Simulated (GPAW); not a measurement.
# The (001) face of hcp Mg (7-atom slab): surface electronic structure, part 2 of 2

Aim: the bands that angle-resolved photoemission would see on the (001) face of hcp Mg (7-atom slab), and the vacuum level.

From the literature, measured:
- Work function, clean Mg(0001) work function: 3.84 eV (clean Mg surface, quoted literature value; literature value quoted for comparison; surface orientation of the measured sample not stated explicitly). Quoted in “O adsorption and incipient oxidation of the Mg(0001) surface”, 2003, arxiv:cond-mat/0307038.
- Relaxation, expansion of first interlayer distance relative to bulk spacing: 1.7 % (clean Mg(0001), quoted literature value; literature value quoted for comparison; temperature not stated). Quoted in “O adsorption and incipient oxidation of the Mg(0001) surface”, 2003, arxiv:cond-mat/0307038.

GPAW 26.7.0; DFT, PBEsol, PAW datasets of GPAW, plane waves, scalar-relativistic.

So far, work function, upper face (eV): step 2 (relaxing the atoms) 3.74.

## 3. Layer-resolved bands, DOS and potential

The main run: bands along the zone's path, each state's share in the top and middle regions, the DOS and the planar potential.

Input file run.py:

```python
import json
import numpy as np
from ase import Atoms
from ase.parallel import paropen
from gpaw import GPAW, PW, FermiDirac, Mixer, MixerDif, setup_paths

setup_paths.insert(0, '.')
atoms = Atoms(['Mg', 'Mg', 'Mg', 'Mg', 'Mg', 'Mg', 'Mg'],
              cell=[[3.209, 0.0, 0.0], [1.6045, 2.779076, 0.0], [0.0, 0.0, 29.634248]],
              scaled_positions=[[-0.0, -0.0, 0.76156], [0.666665, 0.666665, 0.674037], [0.0, 0.0, 0.587929], [0.666667, 0.666667, 0.5], [0.0, 0.0, 0.412071], [0.666665, 0.666665, 0.325963], [-0.0, -0.0, 0.23844]],
              pbc=(True, True, True))
params = dict(mode=PW(420),
              xc='PBEsol',
              kpts={'size': (12, 12, 1), 'gamma': True},
              occupations=FermiDirac(0.05),
              nbands=-10,
              maxiter=200,
              txt='gs.txt',
              mixer=Mixer(0.05, 8, 80))
atoms.calc = calc = GPAW(**params)
atoms.get_potential_energy()
ef = calc.get_fermi_level()
nk, ns = len(calc.get_ibz_k_points()), calc.get_number_of_spins()
out = dict(free=atoms.get_potential_energy(force_consistent=True), ef=ef, nel=calc.get_number_of_electrons(), cell=atoms.cell[:], frac=atoms.get_scaled_positions(wrap=False),
           eig=[[calc.get_eigenvalues(k, s) for k in range(nk)] for s in range(ns)], forces=atoms.get_forces(apply_constraint=False))
out['v'] = calc.get_electrostatic_potential().mean(axis=(0, 1))
out['site_potential'] = calc.get_atomic_electrostatic_potentials()
dos = calc.dos(shift_fermi_level=False)
e = ef + np.arange(-30, 12, 0.05)
out['e'], out['dos'] = e - ef, dos.raw_dos(e, width=0.15)
kpts = [[-0.333333, 0.333333, 0.0], [-0.366667, 0.316667, 0.0], [-0.4, 0.3, 0.0], [-0.433333, 0.283333, 0.0], ..., [-0.35, 0.3, 0.0]]  # list cut here
bands = calc.fixed_density(kpts=kpts, symmetry='off', txt='bands.txt', convergence={'bands': -2})
out['band_e'] = [[bands.get_eigenvalues(k, s) for k in range(len(kpts))] for s in range(ns)]
bands.write('bands.gpw', mode='all')
with paropen('out.json', 'w') as f:
    json.dump(out, f, default=lambda a: a.tolist())
```

Launch:

```console
gpaw-setup -f PBEsol Mg > setup.log
OMP_NUM_THREADS=1 mpirun -n 2 gpaw python run.py > run.log
```

Numbers of over 12 decimals in the logs are rounded to 6 here.

The program printed:

```text
__  _  _
 | _ |_)|_||  |
 |__||  | ||/\| - 26.7.0

units:  Angstrom and eV
cores:  2
OpenMP: True

Versions:

Paths:
        _gpaw.cpython-312-x86_64-linux-gnu.so

Git-hashes:

OMP_NUM_THREADS: 1

Environment variables:
  GPAW_CPUPY:          False
  GPAW_DEBUG:          False
  GPAW_MPI_BACKEND:    cgpaw
  GPAW_MPI_OPTIONS:    None
  GPAW_NO_C_EXTENSION: False
  GPAW_NO_GPU_MPI:     False
  GPAW_TRACE:          False
  GPAW_USE_GPUS:       False

Input parameters:
  mode=PW(ecut=420.0),
  kpts=MonkhorstPack(size=(12, 12, 1), gamma=True),
  maxiter=200,
  mixer=Pulay(name='pulay', nmaxold=8, beta=0.05, weight=80, sigma=0.015, g_ss=None),
  nbands=-10,
  occupations=Occupations(name='fermi-dirac', width=0.05, fixmagmom=False),
  xc=XC(name='PBEsol')

Diagonalizing LCAO Hamiltonian
Converting LCAO to pw mode

       Mg

                 Mg

       Mg

                 Mg

       Mg

                 Mg

       Mg

Atoms  # Å, Bohr magnetons
|   | symbol |        x |        y |         z |    initial magnetic moments |
|---|--------|----------|----------|-----------|-----------------------------|
| 0 |     Mg | 0.000000 | 0.000000 | 22.568258 | ( 0.0000,  0.0000,  0.0000) |
| 1 |     Mg | 3.208992 | 1.852713 | 19.974580 | ( 0.0000,  0.0000,  0.0000) |
| 2 |     Mg | 0.000000 | 0.000000 | 17.422834 | ( 0.0000,  0.0000,  0.0000) |
| 3 |     Mg | 3.209002 | 1.852718 | 14.817124 | ( 0.0000,  0.0000,  0.0000) |
| 4 |     Mg | 0.000000 | 0.000000 | 12.211414 | ( 0.0000,  0.0000,  0.0000) |
| 5 |     Mg | 3.208992 | 1.852713 |  9.659668 | ( 0.0000,  0.0000,  0.0000) |
| 6 |     Mg | 0.000000 | 0.000000 |  7.065990 | ( 0.0000,  0.0000,  0.0000) |

Unit cell  # Å
| periodic |        x |        y |         z |   lengths |    angles |
|----------|----------|----------|-----------|-----------|-----------|
|      yes | 3.209000 | 0.000000 |  0.000000 |  3.209000 | 90.000000 |
|      yes | 1.604500 | 2.779076 |  0.000000 |  3.209000 | 90.000000 |
|      yes | 0.000000 | 0.000000 | 29.634248 | 29.634248 | 60.000004 |

Number of symmetries: 2
Symmetry operations  # r_c * U_cc + t_c -> r_c
|   | kind |            matrix            |
|---|------|------------------------------|
| 0 |  E   |  1, 0, 0,  0, 1, 0,  0, 0, 1 |
| 1 |  σ   |  1, 0, 0,  0, 1, 0,  0, 0,-1 |

BZ-sampling:
  Number of BZ points: 144
  Number of IBZ points: 74

  Monkhorst-Pack size: [12, 12, 1]
  Monkhorst-Pack shift: [0.041667, 0.041667, 0.0]

K-points  # in reciprocal-cell coordinates
|     |                                coordinates |     weight |
|-----|--------------------------------------------|------------|
|   0 | ( -0.00000000,  -0.00000000,   0.00000000) | 0.00694444 |
|   1 | ( -0.00000000,   0.08333333,   0.00000000) | 0.01388889 |
|   2 | ( -0.00000000,   0.16666667,   0.00000000) | 0.01388889 |
|   3 | ( -0.00000000,   0.25000000,   0.00000000) | 0.01388889 |
|   4 | ( -0.00000000,   0.33333333,   0.00000000) | 0.01388889 |
|   5 | ( -0.00000000,   0.41666667,   0.00000000) | 0.01388889 |
|   6 | ( -0.00000000,   0.50000000,   0.00000000) | 0.00694444 |
|   7 | (  0.08333333,  -0.41666667,   0.00000000) | 0.01388889 |
|   8 | (  0.08333333,  -0.33333333,   0.00000000) | 0.01388889 |
|   9 | (  0.08333333,  -0.25000000,   0.00000000) | 0.01388889 |
| ... |                                            |            |
|  73 | (  0.50000000,   0.50000000,   0.00000000) | 0.00694444 |

Plane wave coefficients: 5259
Cutoff: 420.0 eV

Spin-components: 1 (collinear spins)
Bands:           45
Projectors:      35
Spin-degeneracy: 2
Datatype:        complex128

  Storage: CPU
  Wave functions: 280_199_520 bytes (140_099_760 per core)
  Projectors: 130_759_776 bytes (65_379_888 per core)

Parallelization:
  kpt:    2
  domain: 1
  band:   1

Density:
  Valence electrons: 70.0
  Components: 1
  Grid points: [ 16  16 144]
  Charge: 0.0  # |e|

Potential:
  Grid points: [ 16  16 144]

species:
  Mg:
    name:    Magnesium
    Z:       12.0
    valence: 10
    core:    2
    charge:  0.0  # [|e|]
    compensation charges:
      type: gauss
      rc: 0.33  # [Å]
      lmax: 2
    cutoffs:
      filter: 1.86  # [Å]
      core: 0.54  # [Å]
    projectors
    | kind |    occ | energy [eV] | rcut [Å] |
    |------|--------|-------------|----------|
    |   2s |  2.000 |     -79.588 |    1.090 |
    |   3s |  2.000 |      -4.679 |    1.090 |
    |   2p |  6.000 |     -46.550 |    1.085 |
    |   3p |  0.000 |      -1.306 |    1.085 |
    |    d |        |       0.000 |    1.037 |

    Using partial waves for Mg as LCAO basis

Reference energy: -38063.797320  # eV

eigensolver:
  PPCG
  Converge bands: occupied
  niter=2

density mixing:
  Pulay-Mixer
  Linear mixing parameters: 0.05
  Old densities: 8
  Fourier metric: weight=80, sigma=0.015

occupation numbers:
  Fermi-Dirac:
    width: 0.0500  # eV

poisson solver:
  ecut: 3360.0  # eV

xc functional:
  name: PBEsol with 2 nearest neighbor stencil

Initialization done in: 7.367 s

convergence criteria:
- Maximum [total energy] change in last 3 cyles: 0.0005 eV / valence electron
- Maximum integral of absolute [dens]ity change: 0.0001 electrons / valence electron
- Maximum integral of absolute [eigenst]ate change: 4e-08 eV^2 / valence electron
maximum number of iterations: 200

SCF iterations
|iter     |     time |      energy | eigst |  dens |
|---------|----------|-------------|-------|-------|
|iter:   1|          |  -12.009610 | +0.07 |       |
|iter:   2|          |  -11.984730 | -1.56 | -1.52 |
|iter:   3|          |  -11.960478 | -2.55 | -1.56 |
|iter:   4|          |  -11.923075 | -2.78 | -1.58 |
|iter:   5|          |  -11.901047 | -2.56 | -1.67 |
|iter:   6|          |  -11.915431c| -2.56 | -1.92 |
|iter:   7|          |  -11.896998c| -3.17 | -2.23 |
|iter:   8|          |  -11.895909c| -4.30 | -2.63 |
|iter:   9|          |  -11.893875c| -4.02 | -2.70 |
|iter:  10|          |  -11.893829c| -4.91 | -3.43 |
|iter:  11|          |  -11.893782c| -5.33 | -3.52 |
|iter:  12|          |  -11.893783c| -6.19 | -4.17c|
|iter:  13|          |  -11.893784c| -6.86 | -4.21c|
|iter:  14|          |  -11.893786c| -7.20 | -4.52c|
|iter:  15|          |  -11.893786c| -7.68c| -4.99c|

Converged in 15 steps
SCF loop duration: 142.275 s (9.485 s/step)
Energy contributions relative to reference atoms: (reference = -38063.797320)

Energy contributions:
  Kinetic:         -11.805494
  Coulomb:          19.557114
  Zero:             -0.277059
  External:          0.000000
  Xc:              -19.352652
  Entropy:          -0.031392
  Spinorbit:         0.000000
  ----------------------------
  Free energy:     -11.909482
  Extrapolated:    -11.893786

dipole moment: (-22.945292, -13.247473, 0.000000)  # |e|*Ang

Fermi level: 0.716
Eigenvalues  # (at kpt = [-0.000, -0.000, 0.000])
| band index |      eig [eV] | occ [0-2] |
|------------|---------------|-----------|
|          0 |       -75.300 |     2.000 |
|        ... |               |           |
|         28 |        -6.059 |     2.000 |
|         29 |        -5.770 |     2.000 |
|         30 |        -5.263 |     2.000 |
|         31 |        -4.595 |     2.000 |
|         32 |        -3.756 |     2.000 |
|         33 |        -2.699 |     2.000 |
|         34 |        -1.497 |     2.000 |
|         35 |        -0.480 |     2.000 |
|         36 |         1.048 |     0.003 |
|         37 |         2.406 |     0.000 |
|         38 |         3.502 |     0.000 |
|         39 |         4.449 |     0.000 |
|         40 |         4.590 |     0.000 |
|         41 |         6.178 |     0.000 |
|         42 |         6.219 |     0.000 |
|         43 |         8.359 |     0.000 |
|         44 |         8.401 |     0.000 |

No gap
No difference between direct/indirect transitions

Forces  # eV/Ang
|        x |        y |        z |
|----------|----------|----------|
| -0.00000 | -0.00000 | -0.02610 |  # Mg   0
| -0.00000 | -0.00000 |  0.00056 |  # Mg   1
| -0.00000 | -0.00000 | -0.07551 |  # Mg   2
| -0.00001 | -0.00001 |  0.00000 |  # Mg   3
| -0.00000 | -0.00000 |  0.07551 |  # Mg   4
| -0.00000 | -0.00000 | -0.00056 |  # Mg   5
| -0.00000 | -0.00000 |  0.02610 |  # Mg   6

Force computation time: 0.910  # s

timing:  # [seconds]
  Total:  317.886  # ━━━━━━━━━━━━━━━━━━━━━━━━━━━━━━━━━━━━━━━━━━━━━━━━━━━━━━━━
  Init:     6.941  # ━
  SCF:    142.275  # ━━━━━━━━━━━━━━━━━━━━━━━━━
  Forces:   0.910  #

Max RSS: 562.832  # MiB
```

It took 5.3 min on 2 MPI ranks of Intel Xeon at 2.80GHz (Skylake/Cascade Lake), shared host.

This step gave:

* DOS at the Fermi level: 3.753 states/eV/cell

A(k,E), total over k along the path and E. Zero: Fermi level.

Ten even steps from '_' (0.02 eV⁻¹) to '@' (6.48 eV⁻¹), each cell a mean:
```
==--==%%++::____......______......____::::::--::::..::--====
====****::__....____............____..::------::..::--==--==
--++++--..____....______________........====::------::====::
==++++::....____......______......____..------::::::--==**==
%%%%==........______..........______......------====----==##
@@++::..........__________________........::--------::--++@@
**--::..............__________............----::::--==++**##
::--::..........__..............__....__....==++++++++**++::
__--::..............__......__......__......--++****##==..__
__..--::........__..............____......::::++**==::..____
____::::..........____......____..........::--::....________
____..--::............______............::::::______________
______::::::..........::::::....__....::::--________________
________::::::..::..__________..::..::::::..________________
________..--::::....::......::....::::::::__________________
__________::::::::..............::::::--____________________
____________::--::::::::::::::::::::--..____________________
______________::--::::::..::::::::--..______________________
________________::--::::::::::--::..________________________
__________________..::--------::____________________________
______________________......________________________________
____________________________________________________________
```
Columns: k along the path (Å⁻¹) from 0 to 3.09; rows upwards: E (eV) from -7.7 to 2.34.

A(k,E), top over k along the path and E. Zero: Fermi level.

Ten even steps from '0' (0.00 eV⁻¹) to '9' (1.02 eV⁻¹), each cell a mean:
```
445832102211111221023333222244
446421210123332101223432224435
354121021000100012114533432353
653212001211011220022332234566
963121200122222100111234544349
642112121000000002111233333466
322111212110000121111233345643
122211121122222212111146665420
012211112111111121011234443100
002221111222122211112222211000
001222111011111012122221000000
000222211210001121222210000000
000122221122222112222100000000
000012222111111122222000000000
000002221222222212221000000000
000001222211111222210000000000
000000122222222222100000000000
000000012222222221000000000000
000000001122222110000000000000
000000000011111000000000000000
000000000000000000000000000000
000000000000000000000000000000
```
Columns: k along the path (Å⁻¹) from 0 to 3.09; rows upwards: E (eV) from -7.7 to 2.34.

A(k,E), middle over k along the path and E. Zero: Fermi level.

Ten even steps from '0' (0.00 eV⁻¹) to '9' (0.94 eV⁻¹), each cell a mean:
```
532752001100000110022221112344
436620100011111000123221123335
255310011000000001013322322342
355211001110000110012322224563
774110100011111000111334543237
962101010000000001111233221259
832110101100000010111232123669
231211010111111101101144566662
032111001100000011011236556520
013111100111111100112136763100
002212111000110001121232110000
001221211100000110111220000000
000231121011111102112310000000
000122112100000121122200000000
000013211122222211222000000000
000002221111111112231000000000
000000323111111122310000000000
000000132332222323100000000000
000000013222322231000000000000
000000000233333210000000000000
000000000001111000000000000000
000000000000000000000000000000
```
Columns: k along the path (Å⁻¹) from 0 to 3.09; rows upwards: E (eV) from -7.7 to 2.34.

Peaks of A(k,E) at the labelled points: for each region the eleven nearest the zero at most, each over 6 % of that point's highest, and the highest may be left out; weight and spread sum the levels within three half widths or 0.3 eV, so near peaks share levels. Peaks of the spectral function, the first 40 of 55 rows:

| point | weight on | E (eV) | A (1/eV) | weight near the peak | rms spread of levels (eV) |
| --- | --- | --- | --- | --- | --- |
| K | total | -0.3 | 7.798 | 9 | 0.291 |
| K | total | 0.22 | 5.82 | 8 | 0.366 |
| K | total | 1.66 | 3.786 | 4 | 0.254 |
| K | total | 2.08 | 3.383 | 4 | 0.254 |
| K | top | -0.22 | 0.68 | 0.938 | 0.286 |
| K | top | 0.32 | 1.209 | 1.287 | 0.318 |
| K | top | 1.64 | 0.652 | 0.672 | 0.279 |
| K | top | 2.18 | 0.554 | 0.672 | 0.279 |
| K | middle | -0.5 | 1.34 | 1.173 | 0.252 |
| K | middle | 0.08 | 1.056 | 1.508 | 0.328 |
| K | middle | 1.64 | 0.577 | 0.657 | 0.228 |
| K | middle | 2.04 | 0.658 | 0.657 | 0.228 |
| Γ | total | -6.72 | 2.318 | 2 | 0.145 |
| Γ | total | -6.52 | 2.418 | 3 | 0.329 |
| Γ | total | -5.98 | 2.081 | 2 | 0.253 |
| Γ | total | -5.32 | 1.915 | 1 | 0 |
| Γ | total | -4.48 | 1.812 | 1 | 0 |
| Γ | total | -3.42 | 1.752 | 1 | 0 |
| Γ | total | -2.22 | 1.741 | 1 | 0 |
| Γ | total | -1.2 | 1.724 | 1 | 0 |
| Γ | total | 0.34 | 1.694 | 1 | 0 |
| Γ | total | 1.7 | 1.722 | 1 | 0 |
| Γ | top | -6.48 | 0.236 | 0.313 | 0.296 |
| Γ | top | -5.98 | 0.346 | 0.281 | 0.244 |
| Γ | top | -5.32 | 0.394 | 0.215 | 0 |
| Γ | top | -4.48 | 0.354 | 0.197 | 0 |
| Γ | top | -3.42 | 0.301 | 0.17 | 0 |
| Γ | top | -2.22 | 0.342 | 0.197 | 0 |
| Γ | top | -1.2 | 0.359 | 0.209 | 0 |
| Γ | top | 0.34 | 0.354 | 0.208 | 0 |
| Γ | top | 1.7 | 0.425 | 0.25 | 0 |
| Γ | middle | -6.78 | 0.435 | 0.267 | 0.067 |
| Γ | middle | -5.98 | 0.414 | 0.249 | 0.121 |
| Γ | middle | -5.32 | 0.141 | 0.052 | 0 |
| Γ | middle | -4.48 | 0.313 | 0.183 | 0 |
| Γ | middle | -3.42 | 0.195 | 0.109 | 0 |
| Γ | middle | -2.22 | 0.201 | 0.115 | 0 |
| Γ | middle | -1.2 | 0.194 | 0.113 | 0 |
| Γ | middle | 0.34 | 0.201 | 0.12 | 0 |
| Γ | middle | 1.7 | 0.177 | 0.105 | 0 |

The planar mean, electrostatic potential oscillates, so the rows of the table below give means over windows of 2.57 Å about each position, cut where the curve ends. Its maxima inside the range that stand out by 2 % of the span (Å: eV): 8.3: 0.990, 10.9: 0.895, 13.5: 1.05, 16.2: 1.05, 18.7: 0.895, 21.3: 0.990. Its minima: 7.1: -9.91, 9.7: -9.86, 12.2: -9.88, 14.8: -9.97, 17.4: -9.88, 20.0: -9.86, 22.5: -9.91.

From the Fermi level. Planar mean, electrostatic potential against z; means over each step:

z (Å), planar mean, electrostatic potential (eV) and a bar from the least value:
```
     1.28       3.74 ##############################
     3.85       3.65 ##############################
     6.42      -2.79 ###
     8.99      -3.43 
    11.56      -3.52 
    14.13      -3.44 
    16.70      -3.41 
    19.27      -3.51 
    21.84      -3.47 
    24.41       2.19 ########################
    26.98       3.73 ##############################
```

The DOS has structure finer than the step of the table below, so its rows give means over 0.5 eV, whole bins alone (the curve runs from -8.05 to 2.25 eV). Peaks (eV: height): -4.25: 2.38, -2.75: 3.01, -1.75: 4.17, -0.85: 3.45, -0.05: 3.90, 1.05: 4.34, 1.85: 4.59.

The DOS by E, zero at the Fermi level; means over each step:

| E (eV) | DOS (states/eV/cell) |
| --- | --- |
| -7.5 | 0 |
| -7.0 | 0.0446 |
| -6.5 | 0.540 |
| -6.0 | 0.907 |
| -5.5 | 1.13 |
| -5.0 | 1.66 |
| -4.5 | 1.56 |
| -4.0 | 1.94 |
| -3.5 | 2.00 |
| -3.0 | 2.41 |
| -2.5 | 2.39 |
| -2.0 | 2.66 |
| -1.5 | 2.82 |
| -1.0 | 3.24 |
| -0.5 | 2.98 |
| 0.0 | 3.27 |
| 0.5 | 2.95 |
| 1.0 | 3.75 |
| 1.5 | 3.64 |
| 2.0 | 3.97 |

Electrostatic potential energy averaged over the atom's compensation charge by atom:

| atom | electrostatic potential energy averaged over the atom's compensation charge (eV) |
| --- | --- |
| Mg1 | -55.7 |
| Mg2 | -55.4 |
| Mg3 | -55.5 |
| Mg4 | -55.5 |
| Mg5 | -55.5 |
| Mg6 | -55.4 |
| Mg7 | -55.7 |

States with weight above 0.08 nearest the zero at K of the zone, within the window kept, -6.8 to 2.4 eV (levels that the program groups as degenerate share a row):

| E (eV) | weight, total | weight, top | weight, middle |
| --- | --- | --- | --- |
| -0.52 | 1.00 | 0.03 | 0.25 |
| -0.51 | 1.00 | 0.03 | 0.32 |
| -0.49 | 1.00 | 0.03 | 0.18 |
| -0.28 | 1.00 | 0.08 | 0.01 |
| -0.26 | 1.00 | 0.11 | 0.01 |
| -0.23 | 1.00 | 0.09 | 0.04 |
| 0.04 | 1.00 | 0.07 | 0.37 |
| 0.21 | 1.00 | 0.18 | 0.24 |
| 0.30 | 1.00 | 0.33 | 0.07 |
| 0.46 | 1.00 | 0.29 | 0.03 |

States with weight above 0.08 nearest the zero at Γ of the zone, within the window kept, -6.8 to 2.4 eV (levels that the program groups as degenerate share a row):

| E (eV) | weight, total | weight, top | weight, middle |
| --- | --- | --- | --- |
| -6.78 | 1.00 | 0.03 | 0.25 |
| -6.49 | 1.00 | 0.10 | 0.01 |
| -5.98 | 1.00 | 0.18 | 0.23 |
| -5.31 | 1.00 | 0.21 | 0.05 |
| -4.47 | 1.00 | 0.20 | 0.18 |
| -3.42 | 1.00 | 0.17 | 0.11 |
| -2.21 | 1.00 | 0.20 | 0.12 |
| -1.20 | 1.00 | 0.21 | 0.11 |
| 0.33 | 1.00 | 0.21 | 0.12 |
| 1.69 | 1.00 | 0.25 | 0.10 |

States with weight above 0.08 nearest the zero at M of the zone, within the window kept, -6.8 to 2.4 eV (levels that the program groups as degenerate share a row):

| E (eV) | weight, total | weight, top | weight, middle |
| --- | --- | --- | --- |
| -1.77 | 1.00 | 0.09 | 0.01 |
| -1.74 | 1.00 | 0.10 | 0.02 |
| -1.36 | 1.00 | 0.11 | 0.32 |
| -1.22 | 1.00 | 0.26 | 0.14 |
| -0.88 | 1.00 | 0.25 | 0.04 |
| -0.28 | 1.00 | 0.18 | 0.07 |
| 0.23 | 1.00 | 0.15 | 0.25 |
| 0.36 | 1.00 | 0.22 | 0.12 |
| 1.23 | 1.00 | 0.17 | 0.10 |
| 1.34 | 1.00 | 0.16 | 0.14 |

The largest force component on a free atom is 0.026 eV/Å, so the atoms are at rest for these settings too.

## 4. What came out

| Item | Value |
| --- | --- |
| work function | 3.74 eV |

**Reading.** The Fermi level of the (001) face of hcp Mg (7-atom slab) lies 3.74 eV below the vacuum. No level with weight over 0.3 between −3.0 and 2.4 eV at the labelled points has over 36 % of its weight in the top region and under 6 % in the middle, the test used here for a surface state; levels near these limits can still be surface states of a thicker slab. Against experiment, the work function is 3.74 eV here and 3.84 eV measured (quoted in “O adsorption and incipient oxidation of the Mg(0001) surface”, 2003, arxiv:cond-mat/0307038), 0.10 eV lower in the calculation. Small or evenly spaced maxima in the DOS and spectra can be ripples of the k-mesh or the slab's few quantum-well levels.

[Logs are printed without paths, hosts, clocks, repeated set-up lines and the standing remarks that a program may print on its own settings, such as how far it seeks lower states.]

[Hosts, paths, dates, database ids (printed as entryN), source tags and the programs' standing remarks are cut or masked in the printed files.]

[Maps of the electrostatic potential energy from the unnamed code leave out the sawtooth potential of an applied field or a dipole correction, so their vacuum need not be flat; work functions include it.]
